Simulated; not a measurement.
# Changed inputs in constrained RPA: NaCoO2 (R-3m)

What does U in NaCoO2 (R-3m) depend on besides the window?

Method: constrained RPA on LDA, plane waves, PAW.

### Step 1. The starting structure

It takes space group R-3m (No. 166, trigonal). The conventional cell has a = 2.881 Å, b = 2.881 Å, c = 15.440 Å, α = 90.00°, β = 90.00°, γ = 120.00°. Na has 6 O at 2.30 Å nearest. Nearest to Co lie 6 O at 1.93 Å. O has 3 Co at 1.93 Å and 3 Na at 2.30 Å nearest. Farther neighbours and most contacts between anions are not listed.

The cell and positions are those that the Materials Project relaxed with its own functionals (PBE, PBE+U or r2SCAN), kept fixed. The program's search for lower electronic states was switched off, so nothing shows that the state found is the lowest. The default PAW set here is soft_2. Its files were made with PBE.

### Step 2. Base: Co eg, bands c1 to c2, 6×6×6 mesh, medium accuracy

Constrained RPA screens the interaction with every transition except those inside the target bands, which a later many-body model would treat itself.

Contents of input.yaml:

```yaml
crystal:
  lattice:
    - [2.29227751, 4.32971318, 2.29227751]
    - [2.29227751, 2.29227751, 4.32971318]
    - [4.32971318, 2.29227751, 2.29227751]
  atoms:
    - { symbol: Na, position: [0.0, 0.0, 0.0] }
    - { symbol: Co, position: [0.5, 0.5, 0.5] }
    - { symbol: O, position: [0.23059294, 0.23059294, 0.23059294] }
    - { symbol: O, position: [0.76940706, 0.76940706, 0.76940706] }
kpoints:
  mp_grid: { grid: [10, 10, 10] }
hamiltonian:
  xc: lda
scf:
  occupations: { method: gaussian, width: 0.08 }
  n_extra_bands: 19
  max_iter: 150
  lower_state_search: "off"
output:
  crpa:
    kmesh: [6, 6, 6]
    target_bands: [c1, c2]
    projections: [{ species: Co, l: d, shell: 3, orbitals: [dz2, dx2-y2] }]
  local_orbitals:
    kmesh: [6, 6, 6]
    orbitals: [{ species: Co, l: d, shell: 3, orbitals: [dz2, dx2-y2] }]
    window: { bands: [c1, c2] }
    seedname: lo
```

The run is started by

```bash
$ dft run input.yaml --threads 4 --pin off --max-ram 9216MiB --backend cpu --events-out ev --progress --plain --runs-dir out
```

Numbers of over 12 decimals in the logs are rounded to 6 here.

Output:

```text
scf.n_extra_bands = 19 over 19 filled bands (N_el = 38.0): the run solves 38 bands
Engine: dft, aarch64-unknown-linux-gnu
Pseudopotentials: kind: paw
Pseudopotential: Na, paw, valence charge 9, recommended cutoff 420 eV (normal), Na.paw
Pseudopotential: Co, paw, valence charge 17, recommended cutoff 420 eV (normal), Co.paw
Pseudopotential: O, paw, valence charge 6, recommended cutoff 420 eV (normal), O.paw
Functional definition: SPW92
  exchange = slater_x
  correlation = pw_c
Crystal: 4 atoms, lattice volume = 37.004 Å³
Basis set: ecut = 420 eV, 701 PW (Γ)
Bands: 38, of which v1, the nominal top of the filled ones, is band 19 counted from 1 (18 counted from 0)
Symmetry: 12 space group operations
Space group: R-3m (ITA 166), of the structure as read, at distance tolerance 3.3e-5 Å
k-points: 116 of 1000
Non-local potential: Na, projectors of the file, l = 0: 3, l = 1: 2, l = 2: 1
Non-local potential: Co, projectors of the file, l = 0: 3, l = 1: 2, l = 2: 3, l = 3: 1
Non-local potential: O, projectors of the file, l = 0: 2, l = 1: 2, l = 2: 1
PAW form: soft (Blöchl's): semilocal exchange-correlation on the pseudo side does not see the compensation charge
PAW frozen core: Na, regenerated for the run's functional, and the local potential with it (the file was generated under x = pbe(κ = 0.804, μ = 0.219515), c = pbe(β = 0.066725))
PAW frozen core: Co, regenerated for the run's functional, and the local potential with it (the file was generated under x = pbe(κ = 0.804, μ = 0.219515), c = pbe(β = 0.066725))
PAW frozen core: O, regenerated for the run's functional, and the local potential with it (the file was generated under x = pbe(κ = 0.804, μ = 0.219515), c = pbe(β = 0.066725))
PAW one-centre angular grid: Na, 110 points (default); XC on 64 Gauss nodes
PAW one-centre angular grid: Co, 590 points (default); XC on 64 Gauss nodes
PAW one-centre angular grid: O, 110 points (default); XC on 64 Gauss nodes
Initial density: superposition of atomic densities (neutral atoms: chi_scale 0, normalization atom), corrected by the library's trained network
Initial wavefunctions: pseudopotential atomic-orbital guess
Functional: x = slater, c = lda
SCF iter   1: F=—  HF=-7640.519302 eV  |F-HF|=—  |Δ(HF+E_count)|=         —  Δρ=2.41e-2  dr2=1.75e-1  ethr=1.77e-3  ⟨swp⟩=5.5  Hψ=18935  notcnv=0  defer=761
preconditioner: auto → none  [insulator: Δε(μ)=0.781 eV  Ē_g=27.236 eV  σ=0.080 eV  W_gap=1.00  n_scr=16 (ndim 8)  ℏωp=32.3 eV  f_vac=0.057  D(μ)=0.00/eV (n_scr^D=0)  ε∞_Penn≈2.4]
SCF iter   2: F=—  HF=-7640.543730 eV  |F-HF|=—  |Δ(HF+E_count)|=   2.44e-2  Δρ=4.41e-2  dr2=5.33e-1  ethr=4.60e-4  ⟨swp⟩=2.2  Hψ=6845  notcnv=0  defer=1530  recentre
[...]
SCF iter   8: F=-7640.473934 eV  HF=-7640.473934 eV  |F-HF|=5.90e-9  |Δ(HF+E_count)|=   2.06e-8  Δρ=5.92e-6  dr2=7.85e-9  ethr=2.63e-10  ⟨swp⟩=8.5  Hψ=19485  notcnv=0
SCF 1 converged in 8 iterations: F = -7640.473934 eV  dr2 = 7.85e-9
[...]
NSCF: frozen V_eff on 35 k-points
NSCF: frozen V_eff on 32 k-points
[...]
cRPA screening: q 1/216
cRPA screening: q 2/216
cRPA screening: q 8/216 (q-point 3)
cRPA screening: q 14/216 (q-point 4)
cRPA screening: q 17/216 (q-point 8)
cRPA screening: q 23/216 (q-point 9)
cRPA screening: q 35/216 (q-point 10)
cRPA screening: q 47/216 (q-point 11)
cRPA screening: q 59/216 (q-point 12)
cRPA screening: q 65/216 (q-point 15)
[...]
cRPA screening: q 198/216 (q-point 89)
cRPA screening: q 204/216 (q-point 94)
cRPA screening: q 210/216 (q-point 95)
cRPA screening: q 216/216 (q-point 130)
SCF converged after 8 iterations
Free energy (F): -7640.473934 eV
Harris-Foulkes:  -7640.473934 eV  (|F-HF|=5.90e-9)
Internal energy: -7640.473934 eV  (E = F + TS)
E sigma→0 (E₀):  -7640.473934 eV
Fermi energy:    11.218784 eV
--- Per-component energies (eV) ---
  E_band       = -501.296615
  E_kinetic    = 920.960436
  E_local      = -5385.336053  (includes V_loc(G=0)·N_el)
  E_nonlocal   = 675.969846
  E_hartree    = 2161.692740
  E_xc         = -340.938498
  E_vxc        = -440.961265  (∫ρ·V_xc dr)
  E_paw        = -1987.456499  (= ΣΔE_a)
  E_vpaw       = -595.325716  (= ΣTr[D̂ρ^β])
  E_aug_tail   = 0.004828  (compensation charges beyond the density's cutoff)
  E_ewald      = -3686.123718
  E_core_change = 0.752984  (= ΣΔE_core)
  E_smearing   = -0.000000  (= −TS)
  E_closure    = -0.000000  (closes the sum)
  Σ components = -7640.473934   (vs F -7640.473934, Δ=0.00e0)
--- Band table (eV; the first three rows and the last of 116) ---
  k-point 0: bands = [... 15 lower, 8.5020, 9.6060, 9.6060, 10.5838, 12.6693, 12.6693, 14.5173, 18.6510, ... 15 higher]
  k-point 1: bands = [... 15 lower, 8.3390, 9.7831, 9.8876, 10.6235, 12.3979, 12.6035, 14.9568, 19.0733, ... 15 higher]
  k-point 2: bands = [... 15 lower, 8.3899, 9.8850, 10.2430, 10.6882, 11.9167, 12.4885, 15.9964, 19.8406, ... 15 higher]
  k-point 115: bands = [... 15 lower, 8.4356, 9.6095, 9.6095, 10.7127, 12.7182, 12.7182, 16.2378, 17.6639, ... 15 higher]
--- cRPA (band scheme, projected local orbitals): target bands 20..21 (1-based), 2 Wannier function(s), 6×6×6 mesh, 42 bands' worth read of 47 solved, ecut_chi 136.0 eV, v(q+G=0) probe_charge, pair densities all_electron ---
  χ-basis size per q: N_G = 127..138
  window electrons = 0.0000, filled by tetrahedron_uncorrected; constrained ε̄⁻¹(q = 0, 0) head = 0.128205; min gauge Gram eig = 0.4699
  Kanamori averages over each shell's own Wannier functions (sites counted from 0, functions from 1):
    Site 1, 3D, 2 of 5 d orbitals (Wannier functions 1, 2; wannier90's mr 1, 4):
      screened: U = 2.1555 eV, U' = 1.3639 eV, J = 0.3958 eV
      screened, to within: U = 5.3e-3 eV, U' = 5.3e-3 eV, J = 5.2e-4 eV
      bare: V = 15.9826 eV, V' = 14.5667 eV, J = 0.7079 eV
  Hermiticity witness max|P − P†| over intra, direct and exchange elements: 3.55e-15 eV (screened), 1.13e-24 eV (bare)
  Reality witness max|Im| over intra, direct and exchange elements: 5.97e-20 eV (screened), 1.07e-18 eV (bare)
```

Elapsed: 3.9 min, on 4 threads of Arm Neoverse V2, shared host; peak memory 0.63 GiB; 15 min of CPU time.

This step gave:

```yaml
u: 2.156 eV
u_prime_inter_orbital: 1.364 eV
j: 0.3958 eV
bare_v: 15.98 eV
bare_j: 0.7079 eV
stated_bound_on_u: 0.005242 eV
u_over_bare_v: 0.1349
electrons_in_the_window: 0
head_of_the_constrained_inverse_dielectric_matrix: 0.1282
least_eigenvalue_of_the_projection_s_overlap: 0.4699
target_functions: 2
bands_in_the_sums: 42
r_m_s_miss_of_the_model_bands: 0.002822 eV
width_of_the_target_bands: 1.100 eV
weight_of_the_projected_orbitals_in_the_window: 0.5860
```

On the Co eg shell, screening brings the on-site interaction from 16.0 eV down to U = 2.16 eV.

### Step 3. Changed: 4×4×4 mesh

input.yaml, as its differences from that of step 2:

```diff
@@ -21,9 +21,4 @@
   crpa:
-    kmesh: [6, 6, 6]
+    kmesh: [4, 4, 4]
     target_bands: [c1, c2]
     projections: [{ species: Co, l: d, shell: 3, orbitals: [dz2, dx2-y2] }]
-  local_orbitals:
-    kmesh: [6, 6, 6]
-    orbitals: [{ species: Co, l: d, shell: 3, orbitals: [dz2, dx2-y2] }]
-    window: { bands: [c1, c2] }
-    seedname: lo
```

Output:

```text
[...]
Crystal: 4 atoms, lattice volume = 37.004 Å³
Basis set: ecut = 420 eV, 701 PW (Γ)
Bands: 38, of which v1, the nominal top of the filled ones, is band 19 counted from 1 (18 counted from 0)
Symmetry: 12 space group operations
[...]
k-points: 116 of 1000
[...]
SCF iter   1: F=—  HF=-7640.519302 eV  |F-HF|=—  |Δ(HF+E_count)|=         —  Δρ=2.41e-2  dr2=1.75e-1  ethr=1.77e-3  ⟨swp⟩=5.5  Hψ=18935  notcnv=0  defer=761
[...]
SCF iter   8: F=-7640.473934 eV  HF=-7640.473934 eV  |F-HF|=5.90e-9  |Δ(HF+E_count)|=   2.06e-8  Δρ=5.92e-6  dr2=7.85e-9  ethr=2.63e-10  ⟨swp⟩=8.5  Hψ=19485  notcnv=0
SCF 1 converged in 8 iterations: F = -7640.473934 eV  dr2 = 7.85e-9
[...]
NSCF: frozen V_eff on 13 k-points
[...]
cRPA screening: q 1/64
cRPA screening: q 2/64
cRPA screening: q 8/64 (q-point 3)
cRPA screening: q 11/64 (q-point 6)
cRPA screening: q 17/64 (q-point 7)
cRPA screening: q 29/64 (q-point 8)
cRPA screening: q 35/64 (q-point 11)
cRPA screening: q 38/64 (q-point 22)
cRPA screening: q 40/64 (q-point 23)
cRPA screening: q 46/64 (q-point 24)
cRPA screening: q 52/64 (q-point 27)
cRPA screening: q 58/64 (q-point 28)
cRPA screening: q 64/64 (q-point 43)
SCF converged after 8 iterations
Free energy (F): -7640.473934 eV
[...]
Internal energy: -7640.473934 eV  (E = F + TS)
E sigma→0 (E₀):  -7640.473934 eV
Fermi energy:    11.218784 eV
[...]
--- Band table (eV; the first three rows and the last of 116) ---
  k-point 0: bands = [... 15 lower, 8.5020, 9.6060, 9.6060, 10.5838, 12.6693, 12.6693, 14.5173, 18.6510, ... 15 higher]
  k-point 1: bands = [... 15 lower, 8.3390, 9.7831, 9.8876, 10.6235, 12.3979, 12.6035, 14.9568, 19.0733, ... 15 higher]
  k-point 2: bands = [... 15 lower, 8.3899, 9.8850, 10.2430, 10.6882, 11.9167, 12.4885, 15.9964, 19.8406, ... 15 higher]
  k-point 115: bands = [... 15 lower, 8.4356, 9.6095, 9.6095, 10.7127, 12.7182, 12.7182, 16.2378, 17.6639, ... 15 higher]
[...]
χ-basis size per q: N_G = 129..139
[...]
Site 1, 3D, 2 of 5 d orbitals (Wannier functions 1, 2; wannier90's mr 1, 4):
      screened: U = 2.1446 eV, U' = 1.3512 eV, J = 0.3967 eV
      screened, to within: U = 4.6e-3 eV, U' = 4.6e-3 eV, J = 5.4e-4 eV
      bare: V = 16.0722 eV, V' = 14.6535 eV, J = 0.7094 eV
[...]
```

The job ended after 28 s (4 threads; peak memory 0.52 GiB; 1.8 min of CPU time).

Numbers from this step:

- U: 2.145 eV
- U prime (inter-orbital): 1.351 eV
- J: 0.3967 eV
- bare V: 16.07 eV
- bare J: 0.7094 eV
- stated bound on U: 0.004540 eV
- U over bare V: 0.1334
- electrons in the window: 0
- head of the constrained inverse dielectric matrix: 0.1126
- least eigenvalue of the projection's overlap: 0.4699
- target functions: 2
- bands in the sums: 42
- width of the target bands: 1.100 eV
- weight of the projected orbitals in the window: 0.5860

On the Co eg shell, screening brings the on-site interaction from 16.1 eV down to U = 2.14 eV.

### Step 4. Changed: sums over states on smooth products

input.yaml, as its differences from that of step 3:

```diff
@@ -21,4 +21,8 @@
   crpa:
-    kmesh: [4, 4, 4]
+    kmesh: [6, 6, 6]
     target_bands: [c1, c2]
     projections: [{ species: Co, l: d, shell: 3, orbitals: [dz2, dx2-y2] }]
+    accuracy: sum_over_states
+    pair_densities: pseudo
+    n_empty_bands: 38
+    ecut_chi: 136
```

Output:

```text
[...]
Crystal: 4 atoms, lattice volume = 37.004 Å³
Basis set: ecut = 420 eV, 701 PW (Γ)
Bands: 38, of which v1, the nominal top of the filled ones, is band 19 counted from 1 (18 counted from 0)
Symmetry: 12 space group operations
[...]
k-points: 116 of 1000
[...]
χ-basis size per q: N_G = 127..138
[...]
U and J over all bands: no bound (output.crpa.accuracy: sum_over_states); those below are of the sums over the bands read on the sphere of ecut_chi alone
[...]
Site 1, 3D, 2 of 5 d orbitals (Wannier functions 1, 2; wannier90's mr 1, 4):
      screened: U = 2.5843 eV, U' = 1.4451 eV, J = 0.5696 eV
      bare: V = 15.9826 eV, V' = 14.5667 eV, J = 0.7079 eV
[...]
[key lines of the parts left out:]
SCF converged after 8 iterations
Free energy (F): -7640.473934 eV
Fermi energy:    11.218784 eV
```

The job ended after 42 s (4 threads; peak memory 0.52 GiB; 2.5 min of CPU time).

This variant gives U = 2.58 eV against 2.16 eV. It is a finite sum over empty states with no bound on its error and stays out of the table below.

### Step 5. Side by side

Times are wall times on 4 threads of Arm Neoverse V2, shared host, good to a factor of about two.

| run | bare V (eV) | U (eV) | J (eV) | bound on U (eV) | width (eV) | time |
| --- | --- | --- | --- | --- | --- | --- |
| target window | 15.98 | 2.156 | 0.396 | 0.0052 | 1.10 | 3.9 min |
| 4×4×4 mesh | 16.07 | 2.145 | 0.397 | 0.0045 | 1.10 | 28 s |

### Step 6. Outcome

| Item | Value |
| --- | --- |
| target window | U 2.16 eV, J 0.40 eV |
| 4×4×4 mesh | U 2.14 eV, J 0.40 eV |

What this shows: 4×4×4 mesh moves U by −0.01 eV at 0.12 times the time. The printed bound covers the solver alone, not the mesh, and no denser mesh than the base was run. The parent state is non-magnetic and the interaction static (zero frequency); U depends on the window and the orbitals, so it belongs to this model alone.

[Paths, hosts, dates, memory and timing lines, banners, echoed tables and standing remarks are left out of the program output.]

[Logs are printed without paths, hosts, clocks, repeated set-up lines and the standing remarks that a program may print on its own settings, such as how far it seeks lower states.]

[Runs of the session that timed out or met a known fault of the program may be left out.]

[Hosts, paths, dates, database ids (printed as entryN), source tags and the programs' standing remarks are cut or masked in the printed files.]
